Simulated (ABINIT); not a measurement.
# A GW chain in ABINIT: AlAs (F-43m), part 3 of 3

Aim: the G0W0 gap of AlAs (F-43m) on PBE, step by step.

ABINIT 10.8.3; PBE and many-body steps on it, plane waves. Known limits of the many-body steps: not at the basis limit; no spin-orbit coupling; coarse k mesh.

So far. Step 4 (Empty states on the mesh, 4×4×4 mesh, 94 bands): On this mesh the gap is 1.436 eV. Step 5 (Screening, 4×4×4 mesh, 86 bands, screening to 136.1 eV): Local fields lower ε∞ by 11 %. On a Γ-centred mesh this coarse the value itself is usually too large, while a short band sum pulls it down.

**6. Self-energy, 4×4×4 mesh, 86 bands, screening to 136.1 eV**

The self-energy is evaluated for the states that the input lists, and the levels follow from it, in one-shot runs by the linearised quasiparticle equation.

This step: G0W0 on PBE, plane waves, norm-conserving pseudopotentials.

File run.abi:

```
acell 3*1.0 Angstrom
rprim 
  0.000000000000 2.830400000000 2.830400000000
  2.830400000000 0.000000000000 2.830400000000
  2.830400000000 2.830400000000 -0.000000000000
ntypat 2
znucl 13 33
natom 2
typat 1 2
xred 
  0.000000000000 0.000000000000 0.000000000000
  0.250000000000 0.250000000000 0.250000000000
pp_dirpath "pseudos"
pseudos "Al.upf, As.upf"
ecut 44
ngkpt 4 4 4
nshiftk 1
shiftk 0 0 0
kptopt 1
chksymbreak 0
istwfk *1
occopt 1
irdwfk 1
optdriver 4
nband 86
gwcalctyp 0
ecutsigx 44
symsigma 1
nkptgw 2
kptgw 
  0.0000000000 0.0000000000 0.0000000000
  0.5000000000 0.5000000000 0.0000000000
bdgw 
  11 17
  12 15
ecuteps 5
irdscr 1
ppmodel 1
indata_prefix "in"
outdata_prefix "out"
tmpdata_prefix "tmp"
```

Run with:

```console
> OMP_NUM_THREADS=1 mpirun -n 8 abinit run.abi > log
```

Numbers of over 12 decimals in the logs are rounded to 6 here.

Log:

```text
.Version 10.8.3 of ABINIT. v10.8.2 released Aug 2026.

 Symmetries : space group F-4 3 m (#216); Bravais cF (face-center cubic)
[... echo of the input left out ...]
== DATASET  1 ==================================================================
-   mpi_nproc: 8, omp_nthreads: 1 (-1 if OMP is not activated)

--- !DatasetInfo
iteration_state: {dtset: 1, }
dimensions: {natom: 2, nkpt: 8, mband: 86, nsppol: 1, nspinor: 1, nspden: 1, mpw: 4314, }
cutoff_energies: {ecut:  44.0, pawecutdg:  -1.0, }
electrons: {nelect:   2.60000000E+01, charge:   0.00000000E+00, occopt:   1.00000000E+00, tsmear:   1.00000000E-02, }

 SIGMA: Calculation of the GW corrections

 Based on a program developped by R.W. Godby, V. Olevano, G. Onida, and L. Reining.
 Incorporated in ABINIT by V. Olevano, G.-M. Rignanese, and M. Torrent.
.Using double precision arithmetic ; gwpc =  8

[... cell and pseudopotentials left out ...]
--------------------------------------------------------------------------------

 ==== K-mesh for the wavefunctions ====
 Number of points in the irreducible wedge :     8
[... list of points left out ...]
 Together with 24 symmetry operations and time-reversal symmetry
 yields    64 points in the full Brillouin Zone.

 ==== Q-mesh for screening function ====
 Number of points in the irreducible wedge :     8
[... list of points left out ...]
 Together with 24 symmetry operations and time-reversal symmetry
 yields    64 points in the full Brillouin Zone.

 vcoul_init : cutoff-mode = AUXILIARY_FUNCTION
 q-points for optical limit:   1
     1)      0.000010    0.000020    0.000030
 setmesh: FFT mesh size selected  =    45x   45x   45
          total number of points  =        91125

 Number of electrons calculated from density =   26.0000; Expected =   26.0000
 average of density, n =  0.084958
 r_s =    1.4111
 omega_plasma =   28.1162 [eV]

 === KS Band Gaps ===
  >>>> For spin  1
   Minimum direct gap =   2.0442 [eV], located at k-point      :   0.0000  0.0000  0.0000
   Fundamental gap    =   1.4358 [eV], Top of valence bands at :   0.0000  0.0000  0.0000
                                       Bottom of conduction at :   0.5000  0.5000  0.0000
 SIGMA fundamental parameters:
 PLASMON POLE MODEL  1
 number of plane-waves for SigmaX                 4279
 number of plane-waves for SigmaC and W            169
 number of plane-waves for wavefunctions          4279
 number of bands                                    86
 number of independent spin polarizations            1
 number of spinorial components                      1
 number of k-points in IBZ                           8
 number of q-points in IBZ                           8
 number of symmetry operations                      24
 number of k-points in BZ                           64
 number of q-points in BZ                           64
 number of frequencies for dSigma/dE                 9
 frequency step for dSigma/dE [eV]                0.25
 number of omega for Sigma on real axis              0
 max omega for Sigma on real axis  [eV]           0.00
 zcut for avoiding poles [eV]                     0.10

 EPSILON^-1 parameters (SCR file):
 dimension of the eps^-1 matrix on file            169
 dimension of the eps^-1 matrix used               169
 number of plane-waves for wavefunctions          4279
 number of bands                                    86
 number of q-points in IBZ                           8
 number of frequencies                               2
 number of real frequencies                          1
 number of imag frequencies                          1

 matrix elements of self-energy operator (all in [eV])

 Perturbative Calculation

--- !SelfEnergy_ee
iteration_state: {dtset: 1, }
kpoint     : [   0.000,    0.000,    0.000, ]
spin       : 1
KS_gap     :    2.044
QP_gap     :    2.769
Delta_QP_KS:    0.725
data: !SigmaeeData |
     Band     E0 <VxcDFT>   SigX SigC(E0)      Z dSigC/dE  Sig(E)    E-E0       E
       11   4.434 -13.057 -14.997   1.370   0.786  -0.272 -13.505  -0.448   3.985
       12   4.434 -13.057 -14.997   1.370   0.786  -0.272 -13.505  -0.448   3.985
       13   4.434 -13.057 -14.997   1.370   0.786  -0.272 -13.505  -0.448   3.985
       14   6.478 -11.857  -7.665  -3.845   0.794  -0.259 -11.581   0.276   6.754
       15   8.727  -9.563  -5.073  -4.286   0.787  -0.271  -9.402   0.161   8.888
       16   8.727  -9.563  -5.073  -4.286   0.787  -0.271  -9.402   0.161   8.888
       17   8.727  -9.563  -5.073  -4.286   0.787  -0.271  -9.402   0.161   8.888

--- !SelfEnergy_ee
iteration_state: {dtset: 1, }
kpoint     : [   0.500,    0.500,    0.000, ]
spin       : 1
KS_gap     :    3.609
QP_gap     :    4.260
Delta_QP_KS:    0.650
data: !SigmaeeData |
     Band     E0 <VxcDFT>   SigX SigC(E0)      Z dSigC/dE  Sig(E)    E-E0       E
       12   2.260 -11.610 -14.419   1.940   0.773  -0.293 -12.282  -0.672   1.589
       13   2.260 -11.610 -14.419   1.940   0.773  -0.293 -12.282  -0.672   1.589
       14   5.870  -8.423  -4.736  -3.713   0.803  -0.246  -8.444  -0.021   5.848
       15   6.735  -9.140  -5.244  -3.747   0.800  -0.250  -9.021   0.119   6.853

== END DATASET(S) ==============================================================
================================================================================

 -outvars: echo values of variables after computation  --------
           etotal      0.0000000000E+00
            nband          86
             nkpt           8
          spgroup         216
 [... the other variables as echoed above ...]

 Calculation completed.
```

Elapsed: 4.4 s, on 8 MPI ranks of Arm Neoverse V2, shared host; peak memory 0.99 GiB; 34 s of CPU time.

This step gave:

| Item | Value |
| --- | --- |
| G0W0 gap on the points computed | 1.863 eV |
| starting gap on the mesh | 1.436 eV |
| k of the valence top | 0, 0, 0 |
| k of the conduction bottom | 0.5, 0.5, 0 |
| Z at the valence top | 0.786 |
| Z at the conduction bottom | 0.803 |
| least direct G0W0 gap on the computed points | 2.769 eV |

The gap on the mesh goes from 1.44 eV to 1.86 eV, a correction of +0.43 eV.

Limits: finite bands, cutoff and mesh; no spin-orbit coupling; coarse k mesh. v1 is the top filled band, c1 the lowest empty one. Levels before and after the correction, in eV, zero at the valence-band top of each column:

|  | conduction bottom | valence top |
| --- | --- | --- |
| Kohn-Sham | 1.44 | 0.00 |
| G0W0 | 1.86 | 0.00 |

|  | level | energy (eV) |
| --- | --- | --- |
| Kohn-Sham | Γ v3-v1 | 0.000 |
| Kohn-Sham | Γ c1 | 2.044 |
| Kohn-Sham | Γ c2-c4 | 4.293 |
| Kohn-Sham | (0.5 0.5 0) v2-v1 | -2.173 |
| Kohn-Sham | (0.5 0.5 0) c1 | 1.436 |
| Kohn-Sham | (0.5 0.5 0) c2 | 2.301 |
| G0W0 | Γ v3-v1 | 0.000 |
| G0W0 | Γ c1 | 2.769 |
| G0W0 | Γ c2-c4 | 4.903 |
| G0W0 | (0.5 0.5 0) v2-v1 | -2.396 |
| G0W0 | (0.5 0.5 0) c1 | 1.863 |
| G0W0 | (0.5 0.5 0) c2 | 2.868 |

**7. Where the time went**

Times are wall times on 8 MPI ranks of Arm Neoverse V2, shared host, good to a factor of about two.

| step | time | share | memory (GiB) |
| --- | --- | --- | --- |
| ground state | 7.7 s | 15 % | 0.66 |
| bands along the symmetry lines | 12 s | 23 % | 0.58 |
| empty states on the mesh | 13 s | 26 % | 0.6 |
| screening | 13 s | 26 % | 1.4 |
| self-energy | 4.4 s | 9 % | 0.99 |

**8. Summary of results**

* PBE gap: 1.44 eV, indirect
* G0W0 gap on the mesh: 1.86 eV
* GW settings: 4×4×4 mesh, 86 bands, screening to 136.1 eV, Godby-Needs plasmon pole
* known limits: not at the basis limit; no spin-orbit coupling; coarse k mesh

In words: G0W0 moves the gap on the mesh from 1.44 eV to 1.86 eV (+0.43 eV), with Z of 0.79 and 0.80 at the edges. Local fields lower the RPA ε∞ on this mesh from 15.95 to 14.21; a Γ-centred mesh this coarse tends to raise both, most where the direct gap is narrow, while a short band sum lowers them. Only 2 of the mesh's irreducible points were corrected, so a valley elsewhere could overtake. Against experiment, by G0W0@PBE: the direct gap of 2.77 eV lies −0.25 eV from the measured 3.018 eV (direct, 300 K, quoted 2023). An exciton line or allowed optical edge lies below the quasiparticle gap by the binding energy; a forbidden edge can push the onset above it. The calculation has static nuclei and no excitons; a measured gap holds zero-point and thermal motion, which mostly lowers it. Bands and cutoff are finite, so the gap is not at the basis limit. The miss can reach some tenths of an eV and take either sign; the mesh is an error of its own. In the G0W0 run levels were corrected at 2 k points alone, so a gap called «on the mesh» is the least over those, and an edge elsewhere would be missed. The 4×4×4 mesh is coarse for this cell, which bears on the long-range parts of exchange and screening. The many-body steps are scalar-relativistic: spin-orbit coupling is not in them.

[Paths, hosts, dates, memory and timing lines, banners, echoed tables and standing remarks are left out of the program output.]

[Logs are printed without paths, hosts, clocks, repeated set-up lines and the standing remarks that a program may print on its own settings, such as how far it seeks lower states.]

[Runs of the session that timed out or met a known fault of the program may be left out.]

[Hosts, paths, dates, database ids (printed as entryN), source tags and the programs' standing remarks are cut or masked in the printed files.]

[G0W0 gaps are taken among the corrected bands and points alone; a level outside them can change the order at an edge.]

[Where the unnamed code stands beside ABINIT at settings called matched, ABINIT's density can come from a denser mesh and the files from another edition; pairs whose starting gaps differed by over 0.03 eV were left out, so agreement reads better than it is.]
